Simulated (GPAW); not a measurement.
## SrGaSiH (P3m1): G0W0 with GPAW, start to end

Wanted: ground state, empty states, screening and self-energy for SrGaSiH (P3m1).

Main program and level: GPAW 26.7.0; LDA and many-body steps on it, plane waves.

This is a report of a sequence of runs, with most program output left out.

**1. The structure**

It takes space group P3m1 (No. 156, trigonal). The conventional cell has a = 4.188 Å, b = 4.188 Å, c = 5.003 Å, α = 90.00°, β = 90.00°, γ = 120.00°. Nearest to Sr lie 3 H at 2.47 Å and 3 Si at 3.28 Å and 3 Ga at 3.31 Å. Nearest to Ga lie 1 H at 1.77 Å and 3 Si at 2.47 Å. Nearest to Si lie 3 Ga at 2.47 Å and 3 Sr at 3.28 Å and 3 H at 3.33 Å. Nearest to H lie 1 Ga at 1.77 Å and 3 Sr at 2.47 Å. Farther neighbours are not listed.

The cell and positions come from the Crystallography Open Database and are kept as given unless a step says otherwise.

**2. Ground state**

This step: GPAW 26.7.0; DFT, LDA, plane waves, PAW.

The ground-state density comes first.

Input file run.py:

```python
import json
import numpy as np
from gpaw.mpi import world
from ase import Atoms
from gpaw import GPAW, PW, FermiDirac

atoms = Atoms(['Sr', 'Ga', 'Si', 'H'],
    cell=[[4.1881000000, 0.0000000000, 0.0000000000],
      [-2.0940500000, 3.6270009936, 0.0000000000],
      [0.0000000000, 0.0000000000, 5.0025000000]],
    scaled_positions=[[0.0000000000, 0.0000000000, 0.0000000000],
      [0.6666666667, 0.3333333333, 0.5494000000],
      [0.3333333333, 0.6666666667, 0.4444000000],
      [0.6666666667, 0.3333333333, 0.9031000000]],
    pbc=(True, True, True))
calc = GPAW(mode=PW(600),
    xc='LDA',
    kpts={'size': (6, 6, 6), 'gamma': True},
    occupations=FermiDirac(0.001),
    nbands=-8,
    convergence={'density': 1e-6, 'bands': -3},
    maxiter=100,
    txt='gs.txt')
atoms.calc = calc
res = {'energy': atoms.get_potential_energy()}
kpts = calc.get_ibz_k_points()
res['kpts'] = kpts
res['eigenvalues'] = [calc.get_eigenvalues(kpt=k) for k in range(len(kpts))]
res['n_electrons'] = calc.get_number_of_electrons()
calc.write('gs.gpw')

if world.rank == 0:
    with open('result.json', 'w') as f:
        json.dump(res, f, default=lambda x: x.tolist())
```

The run is started by

```
$ mpirun -n 4 gpaw python run.py
```

Wall time 12 s (4 MPI ranks of AMD EPYC 7R43, shared host); peak memory 0.74 GiB.

Numbers from this step:

```
total energy               : -16.79 eV
gap                        : 0.3488 eV
k of the valence top       : 0, 0, 0.5
k of the conduction bottom : 0.5, 0.5, 0
least direct gap           : 0.9562 eV
```

The gap is indirect, with the least direct gap 0.61 eV higher.

**3. Bands along the symmetry lines**

The cheap functional maps the bands first; the places of the edges decide which points the dearer methods must see.

Input file run.py:

```python
import json
import numpy as np
from gpaw.mpi import world
from gpaw import GPAW

path = [[0.000000, 0.000000, 0.000000],
    [0.062500, 0.000000, 0.000000],
    [0.125000, 0.000000, 0.000000],
    [0.187500, 0.000000, 0.000000],
    [0.250000, 0.000000, 0.000000],
    [0.312500, 0.000000, 0.000000],
    [0.375000, 0.000000, 0.000000],
    [0.437500, 0.000000, 0.000000],
    [0.500000, 0.000000, 0.000000],
    [0.479167, 0.041667, 0.000000],
    [0.458333, 0.083333, 0.000000],
    [0.437500, 0.125000, 0.000000],
    [0.416667, 0.166667, 0.000000],
    [0.395833, 0.208333, 0.000000],
    [0.375000, 0.250000, 0.000000],
    [0.354167, 0.291667, 0.000000],
    [0.333333, 0.333333, 0.000000],
    [0.291667, 0.291667, 0.000000],
    [0.250000, 0.250000, 0.000000],
    [0.208333, 0.208333, 0.000000],
    [0.166667, 0.166667, 0.000000],
    [0.125000, 0.125000, 0.000000],
    [0.083333, 0.083333, 0.000000],
    [0.041667, 0.041667, 0.000000],
    [0.000000, 0.000000, 0.000000],
    [0.000000, 0.000000, 0.062500],
    [0.000000, 0.000000, 0.125000],
    [0.000000, 0.000000, 0.187500],
    [0.000000, 0.000000, 0.250000],
    [0.000000, 0.000000, 0.312500],
    [0.000000, 0.000000, 0.375000],
    [0.000000, 0.000000, 0.437500],
    [0.000000, 0.000000, 0.500000],
    [0.062500, 0.000000, 0.500000],
    [0.125000, 0.000000, 0.500000],
    [0.187500, 0.000000, 0.500000],
    [0.250000, 0.000000, 0.500000],
    [0.312500, 0.000000, 0.500000],
    [0.375000, 0.000000, 0.500000],
    [0.437500, 0.000000, 0.500000],
    [0.500000, 0.000000, 0.500000],
    [0.479167, 0.041667, 0.500000],
    [0.458333, 0.083333, 0.500000],
    [0.437500, 0.125000, 0.500000],
    [0.416667, 0.166667, 0.500000],
    [0.395833, 0.208333, 0.500000],
    [0.375000, 0.250000, 0.500000],
    [0.354167, 0.291667, 0.500000],
    [0.333333, 0.333333, 0.500000],
    [0.291667, 0.291667, 0.500000],
    [0.250000, 0.250000, 0.500000],
    [0.208333, 0.208333, 0.500000],
    [0.166667, 0.166667, 0.500000],
    [0.125000, 0.125000, 0.500000],
    [0.083333, 0.083333, 0.500000],
    [0.041667, 0.041667, 0.500000],
    [0.000000, 0.000000, 0.500000],
    [0.500000, 0.000000, 0.500000],
    [0.500000, 0.000000, 0.437500],
    [0.500000, 0.000000, 0.375000],
    [0.500000, 0.000000, 0.312500],
    [0.500000, 0.000000, 0.250000],
    [0.500000, 0.000000, 0.187500],
    [0.500000, 0.000000, 0.125000],
    [0.500000, 0.000000, 0.062500],
    [0.500000, 0.000000, 0.000000],
    [0.333333, 0.333333, 0.500000],
    [0.333333, 0.333333, 0.437500],
    [0.333333, 0.333333, 0.375000],
    [0.333333, 0.333333, 0.312500],
    [0.333333, 0.333333, 0.250000],
    [0.333333, 0.333333, 0.187500],
    [0.333333, 0.333333, 0.125000],
    [0.333333, 0.333333, 0.062500],
    [0.333333, 0.333333, 0.000000]]
calc = GPAW('gs.gpw').fixed_density(kpts=path,
    symmetry='off',
    nbands=19,
    convergence={'bands': 15},
    txt='bands.txt')
res = {}
kpts = calc.get_ibz_k_points()
res['kpts'] = kpts
res['eigenvalues'] = [calc.get_eigenvalues(kpt=k) for k in range(len(kpts))]
res['n_electrons'] = calc.get_number_of_electrons()

if world.rank == 0:
    with open('result.json', 'w') as f:
        json.dump(res, f, default=lambda x: x.tolist())
```

The run is started by

```
$ mpirun -n 4 gpaw python run.py
```

Run time: 18 s. Hardware: 4 MPI ranks; peak memory 0.85 GiB.

Numbers from this step:

| Item | Value |
| --- | --- |
| gap | 0.3488 eV |
| k of the valence top | 0, 0, 0.5 |
| k of the conduction bottom | 0.5, 0, 0 |
| least direct gap | 0.9562 eV |

The gap is 0.349 eV, as in the run before at this level.

Electronic bands along the path, in eV, zero at the top of the highest filled band:

| point | band 6 | band 7 | band 8 | band 9 | band 10 | band 11 | band 12 | band 13 |
| --- | --- | --- | --- | --- | --- | --- | --- | --- |
| Γ | -4.57 | -1.83 | -0.69 | -0.69 | 0.81 | 3.11 | 3.11 | 4.16 |
| halfway | -5.12 | -2.82 | -1.41 | -1.28 | 1.01 | 2.58 | 2.94 | 3.34 |
| M | -6.91 | -3.38 | -1.73 | -0.84 | 0.35 | 1.53 | 2.69 | 3.09 |
| halfway | -6.89 | -3.47 | -2.73 | -0.85 | 0.82 | 2.07 | 2.90 | 4.09 |
| K | -7.15 | -3.91 | -2.99 | -0.88 | 0.69 | 2.46 | 3.96 | 5.07 |
| halfway | -5.32 | -2.84 | -2.11 | -1.28 | 2.01 | 2.06 | 2.54 | 3.56 |
| Γ | -4.57 | -1.83 | -0.69 | -0.69 | 0.81 | 3.11 | 3.11 | 4.16 |
| halfway | -5.47 | -0.92 | -0.50 | -0.50 | 1.04 | 2.21 | 2.21 | 3.38 |
| A | -6.22 | -0.25 | -0.25 | 0.00 | 0.96 | 1.70 | 1.70 | 2.75 |
| halfway | -5.74 | -3.46 | -1.42 | -1.08 | 1.41 | 2.75 | 3.18 | 4.22 |
| L | -6.37 | -4.29 | -2.05 | -1.68 | 1.26 | 2.90 | 4.06 | 5.07 |
| halfway | -6.56 | -4.19 | -2.76 | -1.51 | 2.53 | 2.60 | 4.22 | 4.47 |
| H | -7.21 | -4.08 | -3.23 | -1.33 | 2.10 | 4.05 | 4.11 | 4.91 |
| halfway | -5.69 | -3.75 | -2.05 | -1.13 | 2.23 | 2.89 | 3.44 | 3.50 |
| A | -6.22 | -0.25 | -0.25 | 0.00 | 0.96 | 1.70 | 1.70 | 2.75 |
| jump to L | -6.37 | -4.29 | -2.05 | -1.68 | 1.26 | 2.90 | 4.06 | 5.07 |
| halfway | -6.67 | -3.82 | -1.90 | -1.30 | 0.61 | 2.26 | 3.75 | 3.84 |
| M | -6.91 | -3.38 | -1.73 | -0.84 | 0.35 | 1.53 | 2.69 | 3.09 |
| jump to H | -7.21 | -4.08 | -3.23 | -1.33 | 2.10 | 4.05 | 4.11 | 4.91 |
| halfway | -7.19 | -3.62 | -3.60 | -1.14 | 2.10 | 3.17 | 3.36 | 4.31 |
| K | -7.15 | -3.91 | -2.99 | -0.88 | 0.69 | 2.46 | 3.96 | 5.07 |

**4. Empty states on the mesh, 3×3×2 mesh, 265 bands**

The sums over transitions need many empty states on a uniform mesh; this step solves for them.

Input file run.py:

```python
import json
import numpy as np
from gpaw.mpi import world
from gpaw import GPAW

calc = GPAW('gs.gpw').fixed_density(kpts={'size': (3, 3, 2), 'gamma': True},
    parallel={'domain': 1, 'band': 1},
    txt='nscf.txt')
calc.diagonalize_full_hamiltonian(nbands=265)
calc.write('full.gpw', mode='all')
res = {}
kpts = calc.get_ibz_k_points()
res['kpts'] = kpts
res['eigenvalues'] = [calc.get_eigenvalues(kpt=k) for k in range(len(kpts))]
res['n_electrons'] = calc.get_number_of_electrons()

if world.rank == 0:
    with open('result.json', 'w') as f:
        json.dump(res, f, default=lambda x: x.tolist())
```

The run is started by

```
$ mpirun -n 4 gpaw python run.py
```

Wall time 31 s (4 MPI ranks); peak memory 2.3 GiB; 2.1 min of CPU time.

Numbers from this step:

```
gap                                                           : 0.6911 eV
k of the valence top                                          : 0, 0, 0.5
k of the conduction bottom                                    : 0.3333, 0.3333, 0
least direct gap                                              : 0.9562 eV
k points computed                                             : 6
lowest point of the top converged band, above the valence top : 117.8621 eV
```

On this mesh the gap is 0.691 eV. The earlier step found 0.349 eV, so this mesh misses an edge.

**5. Screening and self-energy, 3×3×2 mesh, 118 bands, screening to 78 eV**

G0W0 replaces the xc potential by the self-energy, built once from these orbitals. Only a window of levels is corrected, while the sums run over the empty bands that the input names.

This step: G0W0 on LDA, plane waves, PAW.

Input file run.py:

```python
import json
import numpy as np
from gpaw.mpi import world
from gpaw.response.g0w0 import G0W0

gw = G0W0('full.gpw',
    filename='gw',
    kpts=[0, 1, 4],
    bands=(7, 11),
    ecut=78,
    nbands=118,
    integrate_gamma='WS',
    ppa=True)
gw.calculate()
res = {mode: {k: v for k, v in r.items() if k != 'sigma_eskwn'}
       for mode, r in gw.all_results.items()}

if world.rank == 0:
    with open('result.json', 'w') as f:
        json.dump(res, f, default=lambda x: x.tolist())
```

The run is started by

```
$ mpirun -n 4 gpaw python run.py
```

Run time: 23 s. Hardware: 4 MPI ranks; peak memory 1.4 GiB; 92 s of CPU time.

This step gave:

| Property | Result |
| --- | --- |
| G0W0 gap on the points computed | 1.271 eV |
| least direct G0W0 gap on the computed points | 1.921 eV |
| Z at the valence top | 0.7731 |
| Z at the conduction bottom | 0.7909 |
| starting gap on the mesh | 0.6911 eV |
| k of the valence top | 0, 0, 0.5 |
| k of the conduction bottom | 0.3333, 0.3333, 0 |

The gap on the mesh goes from 0.69 eV to 1.27 eV, a correction of +0.58 eV. The start differs from the 0.35 eV found before because the two sample other k points.

Limits: finite bands, cutoff and mesh; no spin-orbit coupling; coarse k mesh. v1 is the top filled band, c1 the lowest empty one. The levels before and after the correction (eV, zero at the valence-band top of each column):

|  | conduction bottom | valence top |
| --- | --- | --- |
| Kohn-Sham | 0.69 | 0.00 |
| G0W0 | 1.27 | 0.00 |

|  | level | energy (eV) |
| --- | --- | --- |
| Kohn-Sham | (0 0 0.5) v2 | -0.250 |
| Kohn-Sham | (0 0 0.5) v1 | 0.000 |
| Kohn-Sham | (0 0 0.5) c1 | 0.956 |
| Kohn-Sham | (0 0 0.5) c2 | 1.697 |
| Kohn-Sham | (0.333 0.333 0) v2 | -2.987 |
| Kohn-Sham | (0.333 0.333 0) v1 | -0.884 |
| Kohn-Sham | (0.333 0.333 0) c1 | 0.691 |
| Kohn-Sham | (0.333 0.333 0) c2 | 2.463 |
| G0W0 | (0 0 0.5) v2 | -0.173 |
| G0W0 | (0 0 0.5) v1 | 0.000 |
| G0W0 | (0 0 0.5) c1 | 1.921 |
| G0W0 | (0 0 0.5) c2 | 2.476 |
| G0W0 | (0.333 0.333 0) v2 | -3.052 |
| G0W0 | (0.333 0.333 0) v1 | -0.781 |
| G0W0 | (0.333 0.333 0) c1 | 1.271 |
| G0W0 | (0.333 0.333 0) c2 | 3.087 |

**6. Where the time went**

Times are wall times on 4 MPI ranks of AMD EPYC 7R43, shared host, good to a factor of about two.

| step | time | share | memory (GiB) |
| --- | --- | --- | --- |
| ground state | 12 s | 15 % | 0.74 |
| bands along the symmetry lines | 18 s | 21 % | 0.85 |
| empty states on the mesh | 31 s | 37 % | 2.3 |
| screening and self-energy | 23 s | 28 % | 1.4 |

**7. Summary of results**

| Quantity | Value |
| --- | --- |
| LDA gap | 0.35 eV, indirect |
| G0W0 gap on the mesh | 1.27 eV |
| G0W0 gap over the zone (rigid shift) | 0.93 eV |
| GW settings | 3×3×2 mesh, 118 bands, screening to 78 eV, Godby-Needs plasmon pole |
| known limits | not at the basis limit; no spin-orbit coupling; coarse k mesh |

In words: G0W0 moves the gap on the mesh from 0.69 eV to 1.27 eV (+0.58 eV), with Z of 0.77 and 0.79 at the edges. The mesh misses the band edges by 0.34 eV in all; a rigid shift gives 0.93 eV for the zone. Only 3 of the mesh's irreducible points were corrected, so a valley elsewhere could overtake. Bands and cutoff are finite, so the gap is not at the basis limit. The miss can reach some tenths of an eV and take either sign; the mesh is an error of its own. These stock PAW sets were not made for GW; the filled d or f shell of Ga lies in the frozen core, which bears on start and correction. In the G0W0 run levels were corrected at 3 k points alone, so a gap called «on the mesh» is the least over those, and an edge elsewhere would be missed. A denser mesh or path gives a starting gap of 0.35 eV: the GW mesh misses a band edge, so its gaps are not the fundamental one. The 3×3×2 mesh is coarse for this cell, which bears on the long-range parts of exchange and screening. The many-body steps are scalar-relativistic: spin-orbit coupling is not in them.

[Paths, hosts, dates, memory and timing lines, banners, echoed tables and standing remarks are left out of the program output.]

[Logs are printed without paths, hosts, clocks, repeated set-up lines and the standing remarks that a program may print on its own settings, such as how far it seeks lower states.]

[Runs of the session that timed out or met a known fault of the program may be left out.]

[Hosts, paths, dates, database ids (printed as entryN), source tags and the programs' standing remarks are cut or masked in the printed files.]
